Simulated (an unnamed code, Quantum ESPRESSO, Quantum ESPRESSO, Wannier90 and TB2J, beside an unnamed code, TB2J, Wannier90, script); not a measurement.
## MnPt: exchange couplings from Wannier functions

Aim: the exchange couplings of MnPt from a Wannier model by TB2J, checked against a sum over the plane-wave states themselves.

Method: PBEsol, plane waves, collinear spins, in Quantum ESPRESSO, Wannier90 and TB2J, beside the unnamed code.

This account leaves out most program logs.

In doubt: couplings from runs with rigid moments are approximate, which would bear on exchange couplings and what follows from them.

## Step 1: The structure

The structure is tetragonal, space group P4/mmm (No. 123). Conventional cell: a = 2.830 Å, b = 2.830 Å, c = 3.660 Å, α = 90.00°, β = 90.00°, γ = 90.00°. Mn has 8 Pt at 2.71 Å and 4 Mn at 2.83 Å nearest. Nearest to Pt lie 8 Mn at 2.71 Å and 4 Pt at 2.83 Å. Farther neighbours are not listed.

The cell is taken from the Crystallography Open Database. 

## Step 2: Collinear state

Isotropic couplings come from the two spin channels of a collinear state, so this run has no spin–orbit coupling. It also sets the energy scale for the windows.

Starting order: signs +− on the magnetic atoms.

scf.in

```
&control
  calculation = 'scf', prefix = 'w', outdir = './tmp', pseudo_dir = './pseudo'
/
&system
  ibrav = 0, nat = 4, ntyp = 3
  ecutwfc = 72
  occupations = 'smearing', smearing = 'fd', degauss = 0.003675
  nbnd = 55
  nspin = 2
  starting_magnetization(1) = 0.350
  starting_magnetization(2) = -0.350
/
&electrons
  conv_thr = 1e-09, mixing_beta = 0.4, mixing_mode = 'plain', electron_maxstep = 100
/
CELL_PARAMETERS angstrom
 5.66000000 0.00000000 0.00000000
 2.83000000 2.83000000 0.00000000
 2.83000000 0.00000000 3.66000000
ATOMIC_SPECIES
 Mn1 1.0 Mn.upf
 Mn2 1.0 Mn.upf
 Pt 1.0 Pt.upf
ATOMIC_POSITIONS crystal
 Mn1 0.00000000 0.00000000 0.00000000
 Mn2 0.50000000 0.00000000 0.00000000
 Pt 0.75000000 0.50000000 0.50000000
 Pt 0.25000000 0.50000000 0.50000000
K_POINTS automatic
 6 6 6 0 0 0
```

Started as:

```bash
> OMP_NUM_THREADS=1 mpirun -n 2 pw.x -nk 2 -in scf.in > scf.out
```

This step gave:

```yaml
fermi_energy: 19.30 eV
magnetization: 0 μB
absolute_magnetization: 7.78 μB
```

Spin moment in the sphere by atom:

```
atom  spin moment in the sphere (μB)
 Mn1                            3.66
 Mn2                           -3.66
 Pt3                            0.00
 Pt4                            0.00
```

The run ends antiferromagnetic, in the typed pattern.

## Step 3: States on the Wannier mesh

This interface needs every point of a uniform mesh, without symmetry, and many empty states for the outer window.

nscf.in

```
&control
  calculation = 'nscf', prefix = 'w', outdir = './tmp', pseudo_dir = './pseudo', verbosity = 'low'
/
&system
  ibrav = 0, nat = 4, ntyp = 3
  ecutwfc = 72
  occupations = 'smearing', smearing = 'fd', degauss = 0.003675
  nbnd = 90
  nspin = 2
  starting_magnetization(1) = 0.350
  starting_magnetization(2) = -0.350
  nosym = .true., noinv = .true.
/
&electrons
  conv_thr = 1e-09, mixing_beta = 0.4, mixing_mode = 'plain', electron_maxstep = 100, diago_full_acc = .true.
/
CELL_PARAMETERS angstrom
 5.66000000 0.00000000 0.00000000
 2.83000000 2.83000000 0.00000000
 2.83000000 0.00000000 3.66000000
ATOMIC_SPECIES
 Mn1 1.0 Mn.upf
 Mn2 1.0 Mn.upf
 Pt 1.0 Pt.upf
ATOMIC_POSITIONS crystal
 Mn1 0.00000000 0.00000000 0.00000000
 Mn2 0.50000000 0.00000000 0.00000000
 Pt 0.75000000 0.50000000 0.50000000
 Pt 0.25000000 0.50000000 0.50000000
K_POINTS crystal
64
 0.0000000000 0.0000000000 0.0000000000 0.01562500
 0.0000000000 0.0000000000 0.2500000000 0.01562500
 0.0000000000 0.0000000000 0.5000000000 0.01562500
 ... (the rest of the uniform mesh)
```

Started as:

```bash
> OMP_NUM_THREADS=1 mpirun -n 2 pw.x -nk 2 -in nscf.in > nscf.out
```

Hardware: 2 MPI ranks.

## Step 4: The interface to Wannier90, spin up

Overlaps and projections are written for Wannier90; the same call with spin_component = 'down' serves the other channel.

pw2wan.in

```
&inputpp
  outdir = './tmp', prefix = 'w', seedname = 'w_up'
  write_mmn = .true., write_amn = .true., spin_component = 'up'
/
```

Started as:

```bash
> OMP_NUM_THREADS=1 mpirun -n 2 pw2wannier90.x -in pw2wan.in > pw2wannier90_up.out
```

## Step 5: Wannier90, spin up

Wannier90 first disentangles the subspace, then fixes the gauge.

w_up.win

```
num_wann = 36
num_bands = 74
exclude_bands = 1-16
dis_win_max = 62.85
dis_froz_max = 21.3
dis_num_iter = 200
dis_conv_tol = 1e-7
dis_mix_ratio = 0.8
num_iter = 100
conv_tol = 1e-6
conv_window = 4
num_print_cycles = 50
guiding_centres = true
write_hr = true
write_xyz = true
begin projections
f=0.000000,0.000000,0.000000:s;p;d
f=0.500000,0.000000,0.000000:s;p;d
f=0.750000,0.500000,0.500000:s;p;d
f=0.250000,0.500000,0.500000:s;p;d
end projections
begin unit_cell_cart
ang
 5.66000000 0.00000000 0.00000000
 2.83000000 2.83000000 0.00000000
 2.83000000 0.00000000 3.66000000
end unit_cell_cart
begin atoms_frac
Mn 0.00000000 0.00000000 0.00000000
Mn 0.50000000 0.00000000 0.00000000
Pt 0.75000000 0.50000000 0.50000000
Pt 0.25000000 0.50000000 0.50000000
end atoms_frac
mp_grid = 4 4 4
begin kpoints
 0.0000000000 0.0000000000 0.0000000000
 0.0000000000 0.0000000000 0.2500000000
 0.0000000000 0.0000000000 0.5000000000
 ... (the rest of the uniform mesh)
end kpoints
```

Started as:

```bash
> OMP_NUM_THREADS=1 mpirun -n 2 wannier90.x w_up > wannier90_up.out
```

Hardware: 2 MPI ranks.

Numbers from this step:

```yaml
gauge_invariant_spread: 24.87 Å²
diagonal_spread: 0.004552 Å²
off_diagonal_spread: 7.427 Å²
total_spread: 32.30 Å²
```

Interpolated by postw90 (geninterp) along a path through the zone, the model misses the run's bands near the Fermi energy by 8.4 meV r.m.s. (73 meV at most).

## Step 6: Subspace and localisation, spin down

w_dn.win is the same file as w_up.win; the overlaps are those of the other spin channel.

Started as:

```bash
> OMP_NUM_THREADS=1 mpirun -n 2 wannier90.x w_dn > wannier90_dn.out
```

Read from the output:

- gauge-invariant spread: 24.87 Å²
- diagonal spread: 0.002023 Å²
- off-diagonal spread: 7.048 Å²
- total spread: 31.92 Å²

Interpolated by postw90 (geninterp) along a path through the zone, the model misses the run's bands near the Fermi energy by 8.3 meV r.m.s. (64 meV at most).

## Step 7: Couplings by TB2J, mesh 9×9×9

TB2J builds Green's functions from the two spin models and rotates the on-site exchange splitting of each magnetic atom.

Started as:

```bash
> OMP_NUM_THREADS=1 wann2J.py --posfile POSCAR --efermi 19.3040 --kmesh 9 9 9 --elements Mn --prefix_up w_up --prefix_down w_dn --emin -10.3 --nz 60 --rcut 8 --np 1 --output_path TB2J_results > tb2j.out
```

exchange.out, its first lines:

```text
==========================================================================================
Information:
Exchange parameters generated by TB2J 0.9.22
 Input from collinear Wannier90 data.
 Tight binding data from ./.
 Prefix of wannier function files:w_up and w_dn.
Warning: Please check if the noise level of Wannier function Hamiltonian to make sure it is much smaller than the exchange values.

Wannier90 WS interpolation: global ndegen Wigner-Seitz weights (scheme 1).

==========================================================================================
Cell (Angstrom):
5.66000000  0.00000000  0.00000000
2.83000000  2.83000000  0.00000000
2.83000000  0.00000000  3.66000000

==========================================================================================
Atoms:
(Note: charge and magmoms only count the wannier functions.)
Atom number        x             y             z       w_charge  w_magmom
Mn1             0.00000000    0.00000000    0.00000000    6.8303    3.7048
Mn2             2.83000000    0.00000000    0.00000000    6.7614   -3.7807
Pt1             7.07500000    1.41500000    1.83000000   10.2320    0.0253
Pt2             4.24500000    1.41500000    1.83000000   10.2266   -0.0092
Total                                                    34.0503   -0.0598

==========================================================================================
Orbitals used in decomposition:
The name of the orbitals for the decomposition:
Mn1 : ['orb_1', 'orb_2', 'orb_3', 'orb_4', 'orb_5', 'orb_6', 'orb_7', 'orb_8', 'orb_9']
Mn2 : ['orb_1', 'orb_2', 'orb_3', 'orb_4', 'orb_5', 'orb_6', 'orb_7', 'orb_8', 'orb_9']

==========================================================================================
Exchange:
    i      j          R        J_iso(meV)          vector          distance(A)
----------------------------------------------------------------------------------------
   Mn1   Mn2   ( -1,   0,   0) -6.3933   (-2.830,  0.000,  0.000)  2.830
J_iso: -6.3933
Combined J tensor (meV) [J = Jiso*I + DMI_antisymmetric + Jani_symmetric]:
[[-6.393  0.     0.   ]
 [ 0.    -6.393  0.   ]
 [ 0.     0.    -6.393]]
----------------------------------------------------------------------------------------
   Mn1   Mn2   ( -1,   1,   0) 21.6871   ( 0.000,  2.830,  0.000)  2.830
J_iso: 21.6871
Combined J tensor (meV) [J = Jiso*I + DMI_antisymmetric + Jani_symmetric]:
[[21.687  0.     0.   ]
 [ 0.    21.687  0.   ]
 [ 0.     0.    21.687]]
----------------------------------------------------------------------------------------
   Mn1   Mn2   (  0,  -1,   0) 11.2339   ( 0.000, -2.830,  0.000)  2.830
J_iso: 11.2339
Combined J tensor (meV) [J = Jiso*I + DMI_antisymmetric + Jani_symmetric]:
[[11.234  0.     0.   ]
 [ 0.    11.234  0.   ]
 [ 0.     0.    11.234]]
----------------------------------------------------------------------------------------
   Mn1   Mn2   (  0,   0,   0) -13.9569   ( 2.830,  0.000,  0.000)  2.830
J_iso: -13.9569
Combined J tensor (meV) [J = Jiso*I + DMI_antisymmetric + Jani_symmetric]:
```

## Step 8: The force theorem without a model

The same theorem can be summed over the plane-wave states with the whole exchange field, which needs no model and serves as the reference.

input.yaml

```yaml
crystal:
  lattice:
    - [5.66, 0.0, 0.0]
    - [2.83, 2.83, 0.0]
    - [2.83, 0.0, 3.66]
  atoms:
    - { symbol: Mn, position: [0.0, 0.0, 0.0], spin: 3.5 }
    - { symbol: Mn, position: [0.5, 0.0, 0.0], spin: -3.5 }
    - { symbol: Pt, position: [0.75, 0.5, 0.5] }
    - { symbol: Pt, position: [0.25, 0.5, 0.5] }
magnetization:
  spin_polarized: true
kpoints:
  mp_grid: { grid: [6, 6, 6] }
scf:
  occupations: { method: fermi_dirac, width: 0.1 }
  max_iter: 120
hamiltonian:
  xc: pbesol
output:
  eigenstates:
    nscf_kmesh: { grid: [9, 9, 9] }
    top_band: c99
    exchange_couplings: { magnetic: [{ species: Mn }], moments: rigid }
```

Started as:

```bash
> dft run input.yaml --threads 2 --pin off --max-ram 5120MiB --backend cpu --events-out ev --progress --plain --runs-dir out
```

It took 61 s on 2 threads; peak memory 0.89 GiB; 2 min of CPU time.

Both sets by shell (meV; means, or a range where the pairs of a shell differ clearly):

```
         pair  distance (Å)  pairs              TB2J  without a model
Mn-Mn opposed         2.830      8     -14.0 to 21.7            -26.5
Mn-Mn opposed         3.660      4      17.0 to 18.0             11.4
        Mn-Mn         4.002      8     0.697 to 3.86             4.35
        Mn-Mn         4.626     16   -4.47 to -0.761            -6.13
Mn-Mn opposed         5.423     16    -11.4 to -1.95            -4.92
        Mn-Mn         5.660      8     -3.78 to 3.12             1.46
Mn-Mn opposed         6.328     16  -1.49 to -0.0822            -1.01
Mn-Mn opposed         6.740     16     0.292 to 1.62            0.965
```

## Step 9: Summary of results

| Item | Value |
| --- | --- |
| J of Mn-Mn opposed at 2.830 Å, TB2J (E = −Σ J e·e, ordered pairs) | -14.0 to 21.7 meV |
| J of Mn-Mn opposed at 2.830 Å, without a model | -26.5 meV |
| r.m.s. difference over the listed pairs | 113 % of the reference |

**Reading.** For the strongest shell of the reference, Mn-Mn opposed at 2.830 Å, TB2J gives -14.0 to 21.7 meV and the sum without a model -26.5 meV; over all listed pairs the two differ by 113 % of the reference (r.m.s.). Bonds that the symmetry of this state makes equal differ in TB2J by up to 164 % of its largest coupling, so the Wannier model or TB2J's handling of it breaks the symmetry, and the couplings can't be used. TB2J takes the on-site part of the exchange splitting and leaves out spin-dependent hoppings, so its couplings hang on the Wannier functions; known faults of TB2J with misplaced Wannier centres can add to a miss. The reference is free of that choice, but its convergence in the mesh wasn't tested. Potentials (norm-conserving and PAW), meshes and smearings (0.05 and 0.1 eV) differ too, and the largest site moments are 3.66 and 3.61 μB. Both rotate rigid moments at a frozen potential, which can miss size and sign. The typed state was kept; it was not shown to be the lowest, and a real sample may order otherwise.

[Logs and program files are shortened in this print: banners, set-up blocks, solver, clock and traceback lines can be left out without a mark of their own.]

[Logs are printed without paths, hosts, clocks, repeated set-up lines and the standing remarks that a program may print on its own settings, such as how far it seeks lower states.]

[Hosts, paths, dates, database ids (printed as entryN), source tags and the programs' standing remarks are cut or masked in the printed files.]

[Where a cell is said to come from a database of computed structures, the database is the Materials Project.]

[Lattice constants of own cells that a recipe calls measured were typed without a cited source.]

[This study's Quantum ESPRESSO runs used version 7.5.]
